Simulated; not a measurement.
# ZnS (F-43m): modes against biaxial strain in the (001) plane, part 2 of 2

Wanted: the shifts of the zone-centre modes of ZnS (F-43m) with strain.

DFT LDA, scalar-relativistic, plane waves, PAW; PAW set soft_1.

So far, highest optical mode at the zone centre (no LO-TO term) (cm⁻¹): step 4 (zone-centre response at rest) 291; step 6 (strain 4 %) 278.

The database entry behind the starting cell differs from later determinations by our own check (about 0.1 % short), so it need not match the best structure at ambient conditions.

## 7. Relaxation of a member: biaxial strain of -4 % in the (001) plane (continued)

Step by step:

```csv
step,energy less that of the first step (eV),largest force component (eV/Å),pressure (GPa),volume (Å³)
1,0.0000,0.0000,4.24,35.47
2,-0.0016,0.0000,3.55,35.69
3,-0.0019,0.0000,3.04,35.87
4,-0.0019,0.0000,3.03,35.87
5*,-0.0021,0.0000,3.03,35.87
```

Relaxation steps marked * repeat the geometry before them on a plane-wave basis chosen anew for their cell, so energy and pressure can jump there.

The run keeps the 8 symmetry operations that it works with, so distortions that break them were not tested.

```csv
"conventional cell, symmetrised",before,after,change
a (Å),3.596,3.596,+0.0 %
b (Å),3.596,3.596,+0.0 %
c (Å),5.487,5.549,+1.1 %
volume (Å³/atom),17.73,17.93,+1.1 %
```

Final coordinates:

```xyz
2
Lattice="0.0000 2.5424 2.7745 2.5424 0.0000 2.7745 2.5424 2.5424 0.0000" Properties=species:S:1:pos:R:3 pbc="T T T"
S     0.0000    0.0000    0.0000
Zn    3.8136    3.8136    4.1617
```

Numbers from this step:

- pressure: 3.029 GPa
- gap on the k-mesh: 2.124 eV
- volume per atom: 17.93 Å³

The forces vanish by symmetry.

The cell grew by 1.1 % in volume.

## 8. Modes of this member: biaxial strain of -4 % in the (001) plane

The zone-centre modes follow for biaxial strain of -4 % in the (001) plane, with the response to a field.

input.yaml

```yaml
crystal:
  lattice:
    - [0.0, 2.542423463, 2.7744947058]
    - [2.542423463, 0.0, 2.7744947058]
    - [2.542423463, 2.542423463, 0.0]
  atoms:
    - { symbol: S, position: [0.0, 0.0, 0.0] }
    - { symbol: Zn, position: [0.75, 0.75, 0.75] }
kpoints:
  mp_grid: { grid: [12, 12, 12] }
hamiltonian:
  xc: lda
  pseudopotentials: { kind: paw, paw: { folder: soft_1 }, xc_functional: pbe }
scf:
  occupations: { method: fixed }
output:
  eigenvalues: true
phonons:
  method: dfpt
  dielectric: true
  rigid_motions: translations
```

Started as:

```sh
> dft run input.yaml --threads 4 --pin off --max-ram 10240MiB --backend cpu --events-out ev --progress --plain --runs-dir out
```

It took 91 s on 4 threads of Arm Neoverse V2, shared host; peak memory 1.7 GiB; 5.8 min of CPU time.

This step gave:

```
sum-rule residual before enforcement                    : 4.44e-4 eV/Å²
miss of the charge sum rule                             : 5.52e-4 e
estimated error of the dielectric tensor                : 0.01725
estimated error of the Born charges                     : 0.01332 e
highest optical mode at the zone centre (no LO-TO term) : 316.9 cm⁻¹
lowest optical zone-centre mode                         : 299.8 cm⁻¹
mean high-frequency dielectric constant                 : 6.235
largest Born charge (third of the trace)                : -1.864 e
mean static dielectric constant                         : 8.608
top of the zone-centre spectrum with the field          : 374.1 cm⁻¹
```

Without the LO-TO term. Patterns of degenerate modes are one choice out of their space. Modes at Γ, with each element's share of the kinetic energy:

```csv
mode,frequency (cm⁻¹),symmetry,S %,Zn %
1,0.0,acoustic,33,67
2,0.0,acoustic,33,67
3,0.0,acoustic,33,67
4,299.8,E,67,33
5,299.8,E,67,33
6,316.9,B2,67,33
```

Displacements in mode 5 (299.8 cm⁻¹), the largest set to 1:
```
S1   0.00  1.00  0.00
Zn2  0.00 -0.49  0.00
```

Displacements in mode 6 (316.9 cm⁻¹), the largest set to 1:
```
S1   0.00  0.00  1.00
Zn2  0.00  0.00 -0.49
```

Transverse modes. Infrared lines, with heights relative to the strongest:

```csv
position (cm⁻¹),label,relative intensity
300,E,100
317,B2,63
```

Without the LO-TO term the lowest optical mode is real, 300 cm⁻¹, and the highest lies at 316.9 cm⁻¹.

Between step 4 and this run (strain -4 %) the value for the highest optical mode at the zone centre (no LO-TO term) moves from 291 cm⁻¹ to 317 cm⁻¹ (+9 %).

## 9. All members side by side

The members are set side by side, also those not shown above.

Stress is positive in compression; energies are extrapolated to zero smearing, and E0 is that at rest; the axis is the normal of the plane; the edges not held and the atoms are relaxed in each cell. State of the crystal along the series:

```csv
strain (%),in-plane stress (GPa),free strain along [001] (%),E - E0 (meV/atom),gap on mesh (eV),ε∞ along the axis,"ε∞ across the axis, mean",ε0 along the axis,"ε0 across the axis, mean","largest Born charge in size, a third of the trace (e)","top mode with the field, highest of q along x, y and z (cm⁻¹)"
-4,4.543,4.763,20.31,2.124,6.498,6.103,9.054,8.386,1.865,374.1
-3,3.304,3.591,11.18,2.128,6.401,6.109,8.974,8.458,1.871,367.1
-2,2.137,2.407,4.858,2.129,6.315,6.123,8.905,8.551,1.879,360.3
-1,1.035,1.21,1.185,2.125,6.24,6.145,8.848,8.665,1.888,353.6
0,-0.005863,0,0,2.119,6.175,6.175,8.8,8.8,1.898,347.1
1,-0.9759,-1.244,1.147,2.032,6.12,6.213,8.76,8.957,1.91,345.6
2,-1.897,-2.496,4.485,1.949,6.074,6.26,8.731,9.14,1.923,344
3,-2.765,-3.772,9.869,1.872,6.038,6.314,8.711,9.35,1.937,342.2
4,-3.582,-5.071,17.17,1.799,6.011,6.378,8.7,9.59,1.952,340.3
```

Without the LO-TO term; optical modes are counted from below at rest and tracked from member to member by their patterns, and modes that stay within 0.3 cm⁻¹ of each other stand once; labels, where given, are those at rest; the edges not held and the atoms are relaxed in each cell. Optical modes along the series:

```csv
strain (%),"optical mode 1 T2, singlet (cm⁻¹)","optical mode 2 T2, doublet (cm⁻¹)"
-4,316.9,299.8
-3,310.1,297.9
-2,303.4,295.8
-1,297,293.4
0,290.7,290.7
1,284.8,287.9
2,279,284.7
3,273.4,281.2
4,268,277.5
```

Value and slope at zero strain of a cubic (a lower polynomial where under five rows exist) through the rows within 2 % of rest. Slopes at rest:

```csv
mode,frequency (cm⁻¹),shift per percent of strain (cm⁻¹),shift per GPa of compressive stress (cm⁻¹)
"optical mode 1 T2, singlet",290.7,-6.1,6.07
"optical mode 2 T2, doublet",290.7,-2.78,2.76
```

## 10. Outcome

```yaml
members: 9
highest_optical_mode_at_the_zone_centre_no_lo_to_term_at_rest: 290.7 cm⁻¹
biaxial_modulus_in_the_001_plane: 100 GPa
optical_mode_1_t2_singlet_shift_per_percent: -6.10 cm⁻¹
optical_mode_2_t2_doublet_shift_per_percent: -2.78 cm⁻¹
```

**Reading.** The stress changes by 1.00 GPa for each percent, a biaxial modulus of 100 GPa in the (001) plane. For each percent the free edge responds with -1.23 %. The strain lowers the symmetry: the level at 290.7 cm⁻¹ splits, into 316.9 and 299.8 cm⁻¹ at -4 %. The fastest shift in the table of slopes is -6.1 cm⁻¹ for each percent (optical mode 1 T2, singlet), or 6.1 cm⁻¹ for each GPa of compressive stress. For small strain, the measured shift of a line that Raman or infrared light can see, divided by its slope, estimates the stress, if the state of stress is of this kind. For infrared-active modes these slopes hold for the transverse lines; longitudinal ones carry the field and shift otherwise. These are harmonic frequencies at zero temperature: anharmonic shifts, linewidths and thermal expansion are left out. The PAW files were made for PBE; the program adapts parts of them to the functional of the run, but their partial waves stay those of PBE, an approximation that was not tested in this session. Only the zone centre was solved, so an instability at another wavevector cannot show here.

[Logs are printed without paths, hosts, clocks, repeated set-up lines and the standing remarks that a program may print on its own settings, such as how far it seeks lower states.]

[Hosts, paths, dates, database ids (printed as entryN), source tags and the programs' standing remarks are cut or masked in the printed files.]
